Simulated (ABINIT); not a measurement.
# A GW chain in ABINIT: CsBH4 (F-43m), part 2 of 3

Aim: the G0W0 gap of CsBH4 (F-43m) on PBEsol with spin-orbit coupling, step by step.

ABINIT 10.8.3; PBEsol and many-body steps on it, plane waves. Known limits of the many-body steps: not at the basis limit; screening head approximate; coarse k mesh.

So far. Step 2 (Ground state): The gap is indirect, with the least direct gap 0.008 eV higher.

**3. Bands along the symmetry lines**

Level of this step: DFT, PBEsol with spin-orbit coupling, plane waves, norm-conserving pseudopotentials (ABINIT).

Levels along a band path, at the cheap level, show where the edges lie and whether the meshes to come will hold them.

File run.abi:

```
acell 3*1.0 Angstrom
rprim 
  0.000000000000 3.665985860000 3.665985860000
  3.665985860000 0.000000000000 3.665985860000
  3.665985860000 3.665985860000 0.000000000000
ntypat 3
znucl 55 5 1
natom 6
typat 1 2 3 3 3 3
xred 
  0.000000000000 0.000000000000 0.000000000000
  0.500000000000 0.500000000000 0.500000000000
  0.596621622500 0.596621622500 0.596621622500
  0.210135132500 0.596621622500 0.596621622500
  0.596621622500 0.596621622500 0.210135132500
  0.596621622500 0.210135132500 0.596621622500
pp_dirpath "pseudos"
pseudos "Cs.upf, B.upf, H.upf"
ecut 34
nspinor 2
iscf -2
irdden 1
kptopt 0
nkpt 26
kpt 
  0.00000000 0.00000000 0.00000000
  -0.12500000 -0.12500000 0.00000000
  -0.25000000 -0.25000000 0.00000000
  -0.37500000 -0.37500000 0.00000000
  -0.50000000 -0.50000000 0.00000000
  -0.46875000 -0.46875000 0.06250000
  -0.43750000 -0.43750000 0.12500000
  -0.40625000 -0.40625000 0.18750000
  -0.37500000 -0.37500000 0.25000000
  -0.37500000 0.00000000 0.37500000
  -0.28125000 0.00000000 0.28125000
  -0.18750000 0.00000000 0.18750000
  -0.09375000 0.00000000 0.09375000
  0.00000000 0.00000000 0.00000000
  0.00000000 0.00000000 0.12500000
  0.00000000 0.00000000 0.25000000
  0.00000000 0.00000000 0.37500000
  -0.00000000 0.00000000 0.50000000
  -0.12500000 -0.06250000 0.43750000
  -0.25000000 -0.12500000 0.37500000
  -0.37500000 -0.18750000 0.31250000
  -0.50000000 -0.25000000 0.25000000
  -0.50000000 -0.31250000 0.18750000
  -0.50000000 -0.37500000 0.12500000
  -0.50000000 -0.43750000 0.06250000
  -0.50000000 -0.50000000 0.00000000
istwfk *1
nband 32
nbdbuf 6
tolwfr 1e-08
nstep 40
prtwf 0
prtvol 0
indata_prefix "in"
outdata_prefix "out"
tmpdata_prefix "tmp"
```

Started as:

```sh
$ OMP_NUM_THREADS=1 mpirun -n 4 abinit run.abi > log
```

Numbers of over 12 decimals in the logs are rounded to 6 here.

The log of the run:

```text
.Version 10.8.3 of ABINIT. v10.8.2 released Aug 2026.

 Symmetries : space group F-4 3 m (#216); Bravais cF (face-center cubic)
[... echo of the input left out ...]
== DATASET  1 ==================================================================
-   mpi_nproc: 4, omp_nthreads: 1 (-1 if OMP is not activated)

--- !DatasetInfo
iteration_state: {dtset: 1, }
dimensions: {natom: 6, nkpt: 26, mband: 32, nsppol: 1, nspinor: 2, nspden: 1, mpw: 6346, }
cutoff_energies: {ecut:  34.0, pawecutdg:  -1.0, }
electrons: {nelect:   1.60000000E+01, charge:   0.00000000E+00, occopt:   1.00000000E+00, tsmear:   1.00000000E-02, }

 Real(R)+Recip(G) space primitive vectors, cartesian coordinates (Bohr,Bohr^-1):
 R(1)=  0.0000000  6.9277093  6.9277093  G(1)= -0.0721739  0.0721739  0.0721739
 R(2)=  6.9277093  0.0000000  6.9277093  G(2)=  0.0721739 -0.0721739  0.0721739
 R(3)=  6.9277093  6.9277093  0.0000000  G(3)=  0.0721739  0.0721739 -0.0721739
 Unit cell volume ucvol=  6.6496526E+02 bohr^3
 Angles (23,13,12)=  6.00000000E+01  6.00000000E+01  6.00000000E+01 degrees

 getcut: wavevector=  0.0000  0.0000  0.0000  ngfft=  54  54  54
         ecut(hartree)=     34.000   => boxcut(ratio)=   2.10055

--- Pseudopotential description ------------------------------------------------
- Cs Generated using ONCVPSP code by D. R. Hamann
- 55.00000   9.00000  180509                  znucl, zion, pspdat
12 -116133 3 -1 2384                          pspcod,pspxc,lmax,lloc,mmax
     nproj     2     4     4     2
     spin-orbit psp
        nprojso     4     4     4
  pspatm : epsatm=   22.12317220
         --- l  ekb(1:nproj) -->
             0    0.766533    6.213386
             1    6.294918    0.798812    0.024117    0.000128
             2    3.781903    0.916274    0.004041    0.000060
             3   -9.231504   -2.458610
  spin-orbit 1   -0.607116    0.409880    0.111045   -0.002249
  spin-orbit 2    0.151129   -0.067943    0.022411   -0.001632
  spin-orbit 3    0.009571    0.004890   -0.000260   -0.000079
 pspatm: atomic psp has been read  and splines computed

- B Generated using ONCVPSP code by D. R. Hamann
-  5.00000   3.00000  180509                  znucl, zion, pspdat
12 -116133 1 -1 1534                          pspcod,pspxc,lmax,lloc,mmax
     nproj     2     2     0     0
     spin-orbit psp
        nprojso     3     0     0
  pspatm : epsatm=    3.20236321
         --- l  ekb(1:nproj) -->
             0    1.247649    8.466567
[...]
spin-orbit 1    0.003221    0.000632   -0.000043
 pspatm: atomic psp has been read  and splines computed

- H Generated using ONCVPSP code by D. R. Hamann
-  1.00000   1.00000  180509                  znucl, zion, pspdat
12 -116133 1 -1 1180                          pspcod,pspxc,lmax,lloc,mmax
     nproj     2     2     0     0
     spin-orbit psp
        nprojso     2     0     0
  pspatm : epsatm=    0.35588979
[...]
3.6226E-01  3.6536E-01
 Non-SCF case, kpt   26 ( -0.50000 -0.50000  0.00000), residuals and eigenvalues=
[...]
2.3331E-01  2.3331E-01  2.6876E-01  2.6876E-01  2.7255E-01  2.7255E-01
  2.9267E-01  2.9267E-01  3.0310E-01  3.0310E-01  3.0475E-01  3.0475E-01
  3.6265E-01  3.6365E-01

--- !ResultsGS
iteration_state: {dtset: 1, }
comment   : Summary of ground state results
lattice_vectors:
- [  0.0000000,   6.9277093,   6.9277093, ]
- [  6.9277093,   0.0000000,   6.9277093, ]
- [  6.9277093,   6.9277093,   0.0000000, ]
lattice_lengths: [   9.79726,    9.79726,    9.79726, ]
lattice_angles: [ 60.000,  60.000,  60.000, ] # degrees, (23, 13, 12)
lattice_volume:   6.6496526E+02
convergence: {deltae:  0.000E+00, res2:  0.000E+00, residm:  9.989E-09, diffor:  0.000E+00, }
etotal    :  -2.87075309E+01
entropy   :   0.00000000E+00
fermie    :  -6.39393575E-02
cartesian_stress_tensor: null
pressure_GPa: null
xred      :
- [  0.0000E+00,   0.0000E+00,   0.0000E+00, Cs]
- [  5.0000E-01,   5.0000E-01,   5.0000E-01,  B]
- [  5.9662E-01,   5.9662E-01,   5.9662E-01,  H]
- [  2.1014E-01,   5.9662E-01,   5.9662E-01,  H]
- [  5.9662E-01,   5.9662E-01,   2.1014E-01,  H]
- [  5.9662E-01,   2.1014E-01,   5.9662E-01,  H]
cartesian_forces: null
force_length_stats: {min: null, max: null, mean: null, }

 Integrated electronic density in atomic spheres:
 ------------------------------------------------
 Atom  Sphere_radius  Integrated_density
[...]
================================================================================

 ----iterations are completed or convergence reached----

 Mean square residual over all n,k,spin=   70.363E-10; max=  99.886E-10
 reduced coordinates (array xred) for    6 atoms
[...]
0.596621622500      0.596621622500      0.210135132500
       0.596621622500      0.210135132500      0.596621622500

 cartesian coordinates (angstrom) at end:
    1      0.000000     0.000000     0.000000
    2      3.665986     3.665986     3.665986
    3      4.374413     4.374413     4.374413
    4      4.374413     2.957559     2.957559
    5      2.957559     2.957559     4.374413
    6      2.957559     4.374413     2.957559
 length scales=  1.889726125908  1.889726125908  1.889726125908 bohr
              =  1.000000000000  1.000000000000  1.000000000000 angstroms
 prteigrs : about to open file out_EIG
 Eigenvalues (hartree) for nkpt=  26  k points:
 kpt#   1, nband= 32, wtk=  1.00000, kpt=  0.0000  0.0000  0.0000 (reduced coord)
[...]
kpt#   2, nband= 32, wtk=  1.00000, kpt= -0.1250 -0.1250  0.0000 (reduced coord)
[...]
kpt#   3, nband= 32, wtk=  1.00000, kpt= -0.2500 -0.2500  0.0000 (reduced coord)
[...]
kpt#  25, nband= 32, wtk=  1.00000, kpt= -0.5000 -0.4375  0.0625 (reduced coord)
[...]
kpt#  26, nband= 32, wtk=  1.00000, kpt= -0.5000 -0.5000  0.0000 (reduced coord)
[...]
0.13855    0.13855    0.23331    0.23331    0.26876    0.26876    0.27255    0.27255
   0.29267    0.29267    0.30310    0.30310    0.30475    0.30475    0.36265    0.36365

== END DATASET(S) ==============================================================
================================================================================

 -outvars: echo values of variables after computation  --------
            nband          32
             nkpt          26
          spgroup         216
 [... the other variables as echoed above ...]

 Calculation completed.
```

Run time: 1.8 min. Hardware: 4 MPI ranks of Arm Neoverse V2, shared host; peak memory 0.5 GiB.

Numbers from this step:

```
gap                        : 5.510 eV
k of the valence top       : -0.5, -0.25, 0.25
k of the conduction bottom : -0.5, -0.5, 0
least direct gap           : 5.518 eV
```

The gap is 5.510 eV, as in the run before at this level.

The electronic bands at the labelled points (eV, zero at the top of the highest filled band; v1 is the highest filled band, c1 the lowest empty one):

```
    point     v4     v3     v2     v1    c1    c2    c3    c4
        Γ  -0.06  -0.06  -0.06  -0.06  5.90  5.90  6.83  6.83
  halfway  -0.09  -0.09  -0.05  -0.05  5.92  5.92  6.82  6.82
        X  -0.06  -0.06  -0.01  -0.01  5.51  5.51  8.09  8.09
  halfway  -0.14  -0.08  -0.06  -0.05  5.68  5.69  8.25  8.25
        U  -0.21  -0.17  -0.14  -0.13  6.16  6.18  7.84  7.85
jump to K  -0.21  -0.17  -0.14  -0.13  6.16  6.18  7.84  7.85
  halfway  -0.28  -0.28  -0.11  -0.09  6.59  6.60  7.01  7.01
        Γ  -0.06  -0.06  -0.06  -0.06  5.90  5.90  6.83  6.83
  halfway  -0.20  -0.20  -0.19  -0.19  6.63  6.63  6.87  6.87
        L  -0.32  -0.32  -0.32  -0.32  7.20  7.20  7.46  7.46
  halfway  -0.30  -0.27  -0.21  -0.18  6.92  6.96  7.16  7.17
        W  -0.38  -0.29  -0.08   0.00  6.67  6.70  6.94  6.95
  halfway  -0.21  -0.20  -0.06  -0.01  5.85  5.86  8.14  8.16
        X  -0.06  -0.06  -0.01  -0.01  5.51  5.51  8.09  8.09
```

**4. Empty states on the mesh, 2×2×2 mesh, 122 bands**

The sums over transitions need many empty states on a uniform mesh; this step solves for them.

File run.abi:

```
acell 3*1.0 Angstrom
rprim 
  0.000000000000 3.665985860000 3.665985860000
  3.665985860000 0.000000000000 3.665985860000
  3.665985860000 3.665985860000 0.000000000000
ntypat 3
znucl 55 5 1
natom 6
typat 1 2 3 3 3 3
xred 
  0.000000000000 0.000000000000 0.000000000000
  0.500000000000 0.500000000000 0.500000000000
  0.596621622500 0.596621622500 0.596621622500
  0.210135132500 0.596621622500 0.596621622500
  0.596621622500 0.596621622500 0.210135132500
  0.596621622500 0.210135132500 0.596621622500
pp_dirpath "pseudos"
pseudos "Cs.upf, B.upf, H.upf"
ecut 34
nspinor 2
ngkpt 2 2 2
nshiftk 1
shiftk 0 0 0
kptopt 1
chksymbreak 0
iscf -2
irdden 1
istwfk *1
nband 122
nbdbuf 10
tolwfr 1e-09
nstep 60
prtvol 0
indata_prefix "in"
outdata_prefix "out"
tmpdata_prefix "tmp"
```

The log of the run:

```text
.Version 10.8.3 of ABINIT. v10.8.2 released Aug 2026.

 Symmetries : space group F-4 3 m (#216); Bravais cF (face-center cubic)
[... echo of the input left out ...]
== DATASET  1 ==================================================================
-   mpi_nproc: 4, omp_nthreads: 1 (-1 if OMP is not activated)
-    --> not optimal distribution: autoparal keyword recommended in input file <--

--- !DatasetInfo
iteration_state: {dtset: 1, }
dimensions: {natom: 6, nkpt: 3, mband: 122, nsppol: 1, nspinor: 2, nspden: 1, mpw: 6346, }
cutoff_energies: {ecut:  34.0, pawecutdg:  -1.0, }
electrons: {nelect:   1.60000000E+01, charge:   0.00000000E+00, occopt:   1.00000000E+00, tsmear:   1.00000000E-02, }

 Real(R)+Recip(G) space primitive vectors, cartesian coordinates (Bohr,Bohr^-1):
 R(1)=  0.0000000  6.9277093  6.9277093  G(1)= -0.0721739  0.0721739  0.0721739
 R(2)=  6.9277093  0.0000000  6.9277093  G(2)=  0.0721739 -0.0721739  0.0721739
 R(3)=  6.9277093  6.9277093  0.0000000  G(3)=  0.0721739  0.0721739 -0.0721739
 Unit cell volume ucvol=  6.6496526E+02 bohr^3
 Angles (23,13,12)=  6.00000000E+01  6.00000000E+01  6.00000000E+01 degrees

 getcut: wavevector=  0.0000  0.0000  0.0000  ngfft=  54  54  54
         ecut(hartree)=     34.000   => boxcut(ratio)=   2.10055

--- Pseudopotential description ------------------------------------------------
- Cs Generated using ONCVPSP code by D. R. Hamann
- 55.00000   9.00000  180509                  znucl, zion, pspdat
12 -116133 3 -1 2384                          pspcod,pspxc,lmax,lloc,mmax
     nproj     2     4     4     2
     spin-orbit psp
        nprojso     4     4     4
  pspatm : epsatm=   22.12317220
         --- l  ekb(1:nproj) -->
             0    0.766533    6.213386
             1    6.294918    0.798812    0.024117    0.000128
             2    3.781903    0.916274    0.004041    0.000060
             3   -9.231504   -2.458610
  spin-orbit 1   -0.607116    0.409880    0.111045   -0.002249
  spin-orbit 2    0.151129   -0.067943    0.022411   -0.001632
  spin-orbit 3    0.009571    0.004890   -0.000260   -0.000079
 pspatm: atomic psp has been read  and splines computed

- B Generated using ONCVPSP code by D. R. Hamann
-  5.00000   3.00000  180509                  znucl, zion, pspdat
12 -116133 1 -1 1534                          pspcod,pspxc,lmax,lloc,mmax
     nproj     2     2     0     0
     spin-orbit psp
        nprojso     3     0     0
  pspatm : epsatm=    3.20236321
         --- l  ekb(1:nproj) -->
             0    1.247649    8.466567
[...]
spin-orbit 1    0.003221    0.000632   -0.000043
 pspatm: atomic psp has been read  and splines computed

- H Generated using ONCVPSP code by D. R. Hamann
-  1.00000   1.00000  180509                  znucl, zion, pspdat
12 -116133 1 -1 1180                          pspcod,pspxc,lmax,lloc,mmax
     nproj     2     2     0     0
     spin-orbit psp
[...]
1.79E-10  4.51E-10  2.36E-10  3.82E-10  4.43E-10  7.74E-10  3.42E-10  5.96E-10
[...]
5.00E-10  6.56E-10
 -7.4712E-01 -7.4712E-01 -3.0262E-01 -3.0262E-01 -2.6532E-01 -2.6532E-01
 -2.4235E-01 -2.4235E-01 -2.4235E-01 -2.4235E-01 -6.7385E-02 -6.7385E-02
 -6.6195E-02 -6.6195E-02 -6.6195E-02 -6.6195E-02  1.5284E-01  1.5284E-01
[...]
1.0663E+00  1.0663E+00  1.0667E+00  1.0667E+00  1.0667E+00  1.0667E+00
  1.0710E+00  1.0710E+00  1.0710E+00  1.0710E+00  1.0960E+00  1.0960E+00
  1.0962E+00  1.0962E+00
 prteigrs : prtvol=0 or 1, do not print more k-points.

--- !ResultsGS
iteration_state: {dtset: 1, }
comment   : Summary of ground state results
lattice_vectors:
- [  0.0000000,   6.9277093,   6.9277093, ]
- [  6.9277093,   0.0000000,   6.9277093, ]
- [  6.9277093,   6.9277093,   0.0000000, ]
lattice_lengths: [   9.79726,    9.79726,    9.79726, ]
lattice_angles: [ 60.000,  60.000,  60.000, ] # degrees, (23, 13, 12)
lattice_volume:   6.6496526E+02
convergence: {deltae:  0.000E+00, res2:  0.000E+00, residm:  9.915E-10, diffor:  0.000E+00, }
etotal    :  -2.87075309E+01
entropy   :   0.00000000E+00
fermie    :  -6.39393575E-02
cartesian_stress_tensor: null
pressure_GPa: null
xred      :
- [  0.0000E+00,   0.0000E+00,   0.0000E+00, Cs]
- [  5.0000E-01,   5.0000E-01,   5.0000E-01,  B]
- [  5.9662E-01,   5.9662E-01,   5.9662E-01,  H]
- [  2.1014E-01,   5.9662E-01,   5.9662E-01,  H]
- [  5.9662E-01,   5.9662E-01,   2.1014E-01,  H]
- [  5.9662E-01,   2.1014E-01,   5.9662E-01,  H]
cartesian_forces: null
force_length_stats: {min: null, max: null, mean: null, }

 Integrated electronic density in atomic spheres:
 ------------------------------------------------
 Atom  Sphere_radius  Integrated_density
[...]
================================================================================

 ----iterations are completed or convergence reached----

 Mean square residual over all n,k,spin=   55.693E-11; max=  99.150E-11
 reduced coordinates (array xred) for    6 atoms
[...]
0.596621622500      0.596621622500      0.210135132500
       0.596621622500      0.210135132500      0.596621622500

 cartesian coordinates (angstrom) at end:
    1      0.000000     0.000000     0.000000
    2      3.665986     3.665986     3.665986
    3      4.374413     4.374413     4.374413
    4      4.374413     2.957559     2.957559
    5      2.957559     2.957559     4.374413
    6      2.957559     4.374413     2.957559
 length scales=  1.889726125908  1.889726125908  1.889726125908 bohr
              =  1.000000000000  1.000000000000  1.000000000000 angstroms
 prteigrs : about to open file out_EIG
 Eigenvalues (hartree) for nkpt=   3  k points:
 kpt#   1, nband=122, wtk=  0.12500, kpt=  0.0000  0.0000  0.0000 (reduced coord)
[...]
1.05108    1.05108    1.06496    1.06496    1.06633    1.06633    1.06672    1.06672
   1.06672    1.06672    1.07102    1.07102    1.07102    1.07102    1.09597    1.09600
   1.09618    1.09618
 prteigrs : prtvol=0 or 1, do not print more k-points.

== END DATASET(S) ==============================================================
================================================================================

 -outvars: echo values of variables after computation  --------
            nband         122
             nkpt           3
          spgroup         216
 [... the other variables as echoed above ...]

 Calculation completed.
```

Wall time 2.1 min (4 MPI ranks); peak memory 0.46 GiB; 8.2 min of CPU time.

Numbers from this step:

| Quantity | Value |
| --- | --- |
| gap | 5.518 eV |
| k of the valence top | 0.5, 0.5, 0 |
| k of the conduction bottom | 0.5, 0.5, 0 |
| least direct gap | 5.518 eV |
| k points computed | 3 |
| lowest point of the top converged band, above the valence top | 30.77 eV |

On this mesh the gap is 5.518 eV.

**5. Screening, 2×2×2 mesh, 112 bands, screening to 98 eV**

The RPA dielectric matrix is built and inverted for each q.

This step: RPA screening on PBEsol with spin-orbit coupling, plane waves, norm-conserving pseudopotentials.

Edit run.abi of step 4 so:

```diff
@@ -25,10 +25,11 @@
 chksymbreak 0
-iscf -2
-irdden 1
 istwfk *1
-nband 122
-nbdbuf 10
-tolwfr 1e-09
-nstep 60
-prtvol 0
+occopt 1
+irdwfk 1
+optdriver 3
+nband 112
+ecuteps 3.6
+inclvkb 0
+awtr 1
+symchi 1
 indata_prefix "in"
```

The log of the run:

```text
.Version 10.8.3 of ABINIT. v10.8.2 released Aug 2026.

 Symmetries : space group F-4 3 m (#216); Bravais cF (face-center cubic)
[... echo of the input left out ...]
== DATASET  1 ==================================================================
-   mpi_nproc: 4, omp_nthreads: 1 (-1 if OMP is not activated)

--- !DatasetInfo
iteration_state: {dtset: 1, }
dimensions: {natom: 6, nkpt: 3, mband: 112, nsppol: 1, nspinor: 2, nspden: 1, mpw: 6346, }
cutoff_energies: {ecut:  34.0, pawecutdg:  -1.0, }
electrons: {nelect:   1.60000000E+01, charge:   0.00000000E+00, occopt:   1.00000000E+00, tsmear:   1.00000000E-02, }

 SCREENING: Calculation of the susceptibility and dielectric matrices

 Based on a program developped by R.W. Godby, V. Olevano, G. Onida, and L. Reining.
 Incorporated in ABINIT by V. Olevano, G.-M. Rignanese, and M. Torrent.
.Using double precision arithmetic ; gwpc =  8

[... cell and pseudopotentials left out ...]
--------------------------------------------------------------------------------

 ==== K-mesh for the wavefunctions ====
 Number of points in the irreducible wedge :     3
[... list of points left out ...]
 Together with 24 symmetry operations and time-reversal symmetry
 yields     8 points in the full Brillouin Zone.

 ==== Q-mesh for the screening function ====
 Number of points in the irreducible wedge :     3
[... list of points left out ...]
 Together with 24 symmetry operations and time-reversal symmetry
 yields     8 points in the full Brillouin Zone.

 setmesh: FFT mesh size selected  =    36x   36x   36
          total number of points  =        46656

 vcoul_init : cutoff-mode = AUXILIARY_FUNCTION
 q-points for optical limit:   1
     1)      0.000010    0.000020    0.000030

- screening: taking advantage of time-reversal symmetry
- Maximum band index for partially occupied states nbvw = 16
- Remaining bands to be divided among processors   nbcw = 96
- Number of bands treated by each node ~24

 Number of electrons calculated from density =   16.0000; Expected =   16.0000
 average of density, n =  0.024061
 r_s =    2.1488
 omega_plasma =   14.9629 [eV]

 calculating chi0 at frequencies [eV] :
  1    0.000000E+00    0.000000E+00
  2    0.000000E+00    1.496291E+01

--------------------------------------------------------------------------------
  q-point number  1        q = ( 0.000000, 0.000000, 0.000000) [r.l.u.]
--------------------------------------------------------------------------------
[... chi0 elements left out ...]
 For q-point:  0.000010 0.000020 0.000030
  dielectric constant =   2.2692
  dielectric constant without local fields =   2.6220

  Average fulfillment of the sum rule on Im[epsilon] for q-point    1 :     63.63  [%]
[... wings left out ...]
  q-point number  2        q = ( 0.500000, 0.000000, 0.000000) [r.l.u.]
--------------------------------------------------------------------------------
[... chi0 elements left out ...]
  Average fulfillment of the sum rule on Im[epsilon] for q-point    2 :     75.95  [%]

 [... 1 further q-points ...]
```

Run time: 10 s. Hardware: 4 MPI ranks; peak memory 1.1 GiB; 42 s of CPU time.

Numbers from this step:

```
ε∞ with local fields, on this mesh, along the program's q direction : 2.269
the same without local fields                                       : 2.622
plasma frequency                                                    : 14.96 eV
plane waves in the screening matrix                                 : 229
```

Local fields lower ε∞ by 13 %. On a Γ-centred mesh this coarse the value itself is usually too large, while a short band sum pulls it down.

(Continued in part 3 of 3.)

[Paths, hosts, dates, memory and timing lines, banners, echoed tables and standing remarks are left out of the program output.]

[Logs are printed without paths, hosts, clocks, repeated set-up lines and the standing remarks that a program may print on its own settings, such as how far it seeks lower states.]

[Runs of the session that timed out or met a known fault of the program may be left out.]

[Hosts, paths, dates, database ids (printed as entryN), source tags and the programs' standing remarks are cut or masked in the printed files.]

[G0W0 gaps are taken among the corrected bands and points alone; a level outside them can change the order at an edge.]

[Where the unnamed code stands beside ABINIT at settings called matched, ABINIT's density can come from a denser mesh and the files from another edition; pairs whose starting gaps differed by over 0.03 eV were left out, so agreement reads better than it is.]
